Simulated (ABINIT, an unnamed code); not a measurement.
# A GW chain in ABINIT: ZnGa2S4 (P-42m), part 3 of 3

Aim: the G0W0 gap of ZnGa2S4 (P-42m) on LDA, step by step.

ABINIT 10.8.3; LDA and many-body steps on it, plane waves. Known limits of the many-body steps: not at the basis limit; no spin-orbit coupling; coarse k mesh.

So far. Step 4 (Empty states on the mesh, 2×2×2 mesh, 407 bands): On this mesh the gap is 1.823 eV. Step 5 (Screening, 2×2×2 mesh, 371 bands, screening to 217.7 eV): Local fields lower ε∞ by 12 %. On a Γ-centred mesh this coarse the value itself is usually too large, while a short band sum pulls it down.

## Step 6: Self-energy, 2×2×2 mesh, 371 bands, screening to 217.7 eV

The self-energy is evaluated for the states that the input lists, and the levels follow from it, in one-shot runs by the linearised quasiparticle equation.

This step: G0W0 on LDA, plane waves, norm-conserving pseudopotentials.

run.abi reads:

```
acell 3*1.0 Angstrom
rprim 
  5.194523920000 0.000000000000 0.000000000000
  0.000000000000 5.194523920000 0.000000000000
  0.000000000000 0.000000000000 5.368694140000
ntypat 3
znucl 30 31 16
natom 7
typat 1 2 2 3 3 3 3
xred 
  0.000000000000 0.000000000000 0.000000000000
  0.000000000000 0.500000000000 0.500000000000
  0.500000000000 0.000000000000 0.500000000000
  0.737674620000 0.737674620000 0.244756070000
  0.262325380000 0.262325380000 0.244756070000
  0.262325380000 0.737674620000 0.755243930000
  0.737674620000 0.262325380000 0.755243930000
pp_dirpath "pseudos"
pseudos "Zn.upf, Ga.upf, S.upf"
ecut 45
ngkpt 2 2 2
nshiftk 1
shiftk 0 0 0
kptopt 1
chksymbreak 0
istwfk *1
occopt 1
irdwfk 1
optdriver 4
nband 371
gwcalctyp 0
ecutsigx 45
symsigma 1
nkptgw 1
kptgw 
  0.0000000000 0.0000000000 0.0000000000
bdgw 
  42 45
ecuteps 8
irdscr 1
ppmodel 1
indata_prefix "in"
outdata_prefix "out"
tmpdata_prefix "tmp"
```

Run with:

```sh
$ OMP_NUM_THREADS=1 mpirun -n 4 abinit run.abi > log
```

Numbers of over 12 decimals in the logs are rounded to 6 here.

Log:

```text
.Version 10.8.3 of ABINIT. v10.8.2 released Aug 2026.

 Symmetries : space group P-4 2 m (#111); Bravais tP (primitive tetrag.)
[... echo of the input left out ...]
== DATASET  1 ==================================================================
-   mpi_nproc: 4, omp_nthreads: 1 (-1 if OMP is not activated)

--- !DatasetInfo
iteration_state: {dtset: 1, }
dimensions: {natom: 7, nkpt: 6, mband: 371, nsppol: 1, nspinor: 1, nspden: 1, mpw: 14128, }
cutoff_energies: {ecut:  45.0, pawecutdg:  -1.0, }
electrons: {nelect:   8.60000000E+01, charge:   0.00000000E+00, occopt:   1.00000000E+00, tsmear:   1.00000000E-02, }

 SIGMA: Calculation of the GW corrections

 Based on a program developped by R.W. Godby, V. Olevano, G. Onida, and L. Reining.
 Incorporated in ABINIT by V. Olevano, G.-M. Rignanese, and M. Torrent.
.Using double precision arithmetic ; gwpc =  8

[... cell and pseudopotentials left out ...]
--------------------------------------------------------------------------------

 ==== K-mesh for the wavefunctions ====
 Number of points in the irreducible wedge :     6
[... list of points left out ...]
 Together with  8 symmetry operations and time-reversal symmetry
 yields     8 points in the full Brillouin Zone.

 ==== Q-mesh for screening function ====
 Number of points in the irreducible wedge :     6
[... list of points left out ...]
 Together with  8 symmetry operations and time-reversal symmetry
 yields     8 points in the full Brillouin Zone.

 vcoul_init : cutoff-mode = AUXILIARY_FUNCTION
 q-points for optical limit:   1
     1)      0.000010    0.000020    0.000030
 setmesh: FFT mesh size selected  =    60x   60x   64
          total number of points  =       230400

 Number of electrons calculated from density =   86.0000; Expected =   86.0000
 average of density, n =  0.087971
 r_s =    1.3948
 omega_plasma =   28.6106 [eV]

 === KS Band Gaps ===
  >>>> For spin  1
   Minimum direct gap =   1.8234 [eV], located at k-point      :   0.0000  0.0000  0.0000
   Fundamental gap    =   1.8234 [eV], Top of valence bands at :   0.0000  0.0000  0.0000
                                       Bottom of conduction at :   0.0000  0.0000  0.0000
 SIGMA fundamental parameters:
 PLASMON POLE MODEL  1
 number of plane-waves for SigmaX                14063
 number of plane-waves for SigmaC and W           1045
 number of plane-waves for wavefunctions         14063
 number of bands                                   371
 number of independent spin polarizations            1
 number of spinorial components                      1
 number of k-points in IBZ                           6
 number of q-points in IBZ                           6
 number of symmetry operations                       8
 number of k-points in BZ                            8
 number of q-points in BZ                            8
 number of frequencies for dSigma/dE                 9
 frequency step for dSigma/dE [eV]                0.25
 number of omega for Sigma on real axis              0
 max omega for Sigma on real axis  [eV]           0.00
 zcut for avoiding poles [eV]                     0.10

 EPSILON^-1 parameters (SCR file):
 dimension of the eps^-1 matrix on file           1045
 dimension of the eps^-1 matrix used              1045
 number of plane-waves for wavefunctions         14063
 number of bands                                   371
 number of q-points in IBZ                           6
 number of frequencies                               2
 number of real frequencies                          1
 number of imag frequencies                          1

 matrix elements of self-energy operator (all in [eV])

 Perturbative Calculation

--- !SelfEnergy_ee
iteration_state: {dtset: 1, }
kpoint     : [   0.000,    0.000,    0.000, ]
spin       : 1
KS_gap     :    1.823
QP_gap     :    3.226
Delta_QP_KS:    1.403
data: !SigmaeeData |
     Band     E0 <VxcDFT>   SigX SigC(E0)      Z dSigC/dE  Sig(E)    E-E0       E
       42   3.400 -14.285 -17.205   1.956   0.779  -0.283 -15.036  -0.751   2.649
       43   3.400 -14.285 -17.205   1.956   0.779  -0.283 -15.036  -0.751   2.649
       44   5.223 -12.766  -8.089  -3.863   0.802  -0.248 -12.113   0.652   5.875
       45   6.071 -12.598  -8.014  -3.713   0.806  -0.241 -11.897   0.701   6.772

== END DATASET(S) ==============================================================
================================================================================

 -outvars: echo values of variables after computation  --------
           etotal      0.0000000000E+00
            nband         371
             nkpt           6
          spgroup         111
 [... the other variables as echoed above ...]

 Calculation completed.
```

Numbers from this step:

```yaml
g0w0_gap_on_the_points_computed: 3.226 eV
starting_gap_on_the_mesh: 1.823 eV
k_of_the_valence_top: 0, 0, 0
k_of_the_conduction_bottom: 0, 0, 0
z_at_the_valence_top: 0.779
z_at_the_conduction_bottom: 0.802
least_direct_g0w0_gap_on_the_computed_points: 3.226 eV
```

The gap on the mesh goes from 1.82 eV to 3.23 eV, a correction of +1.40 eV.

Limits: finite bands, cutoff and mesh; no spin-orbit coupling; coarse k mesh. v1 is the top filled band, c1 the lowest empty one. Levels before and after the correction, in eV, zero at the valence-band top of each column:

```csv
,conduction bottom,valence top
Kohn-Sham,1.82,0.00
G0W0,3.23,0.00
```

```csv
,level,energy (eV)
Kohn-Sham,Γ v2-v1,0.000
Kohn-Sham,Γ c1,1.823
Kohn-Sham,Γ c2,2.671
G0W0,Γ v2-v1,0.000
G0W0,Γ c1,3.226
G0W0,Γ c2,4.123
```

## Step 8: Outcome

| Property | Result |
| --- | --- |
| LDA gap | 1.82 eV, indirect (only 1 meV under the direct gap) |
| G0W0 gap on the mesh | 3.23 eV |
| GW settings | 2×2×2 mesh, 371 bands, screening to 217.7 eV, Godby-Needs plasmon pole |
| known limits | not at the basis limit; no spin-orbit coupling; coarse k mesh |

**Reading.** G0W0 moves the gap on the mesh from 1.82 eV to 3.23 eV (+1.40 eV), with Z of 0.78 and 0.80 at the edges. Local fields lower the RPA ε∞ on this mesh from 10.77 to 9.48; a Γ-centred mesh this coarse tends to raise both, most where the direct gap is narrow, while a short band sum lowers them. Only 1 of the mesh's irreducible points was corrected, so a valley elsewhere could overtake. Bands and cutoff are finite, so the gap is not at the basis limit. The miss can reach some tenths of an eV and take either sign; the mesh is an error of its own. In the G0W0 run levels were corrected at 1 k point alone, so a gap called «on the mesh» is the least over those, and an edge elsewhere would be missed. The 2×2×2 mesh is coarse for this cell, which bears on the long-range parts of exchange and screening. The many-body steps are scalar-relativistic: spin-orbit coupling is not in them.

[Paths, hosts, dates, memory and timing lines, banners, echoed tables and standing remarks are left out of the program output.]

[Logs are printed without paths, hosts, clocks, repeated set-up lines and the standing remarks that a program may print on its own settings, such as how far it seeks lower states.]

[Runs of the session that timed out or met a known fault of the program may be left out.]

[Hosts, paths, dates, database ids (printed as entryN), source tags and the programs' standing remarks are cut or masked in the printed files.]

[G0W0 gaps are taken among the corrected bands and points alone; a level outside them can change the order at an edge.]

[Where the unnamed code stands beside ABINIT at settings called matched, ABINIT's density can come from a denser mesh and the files from another edition; pairs whose starting gaps differed by over 0.03 eV were left out, so agreement reads better than it is.]
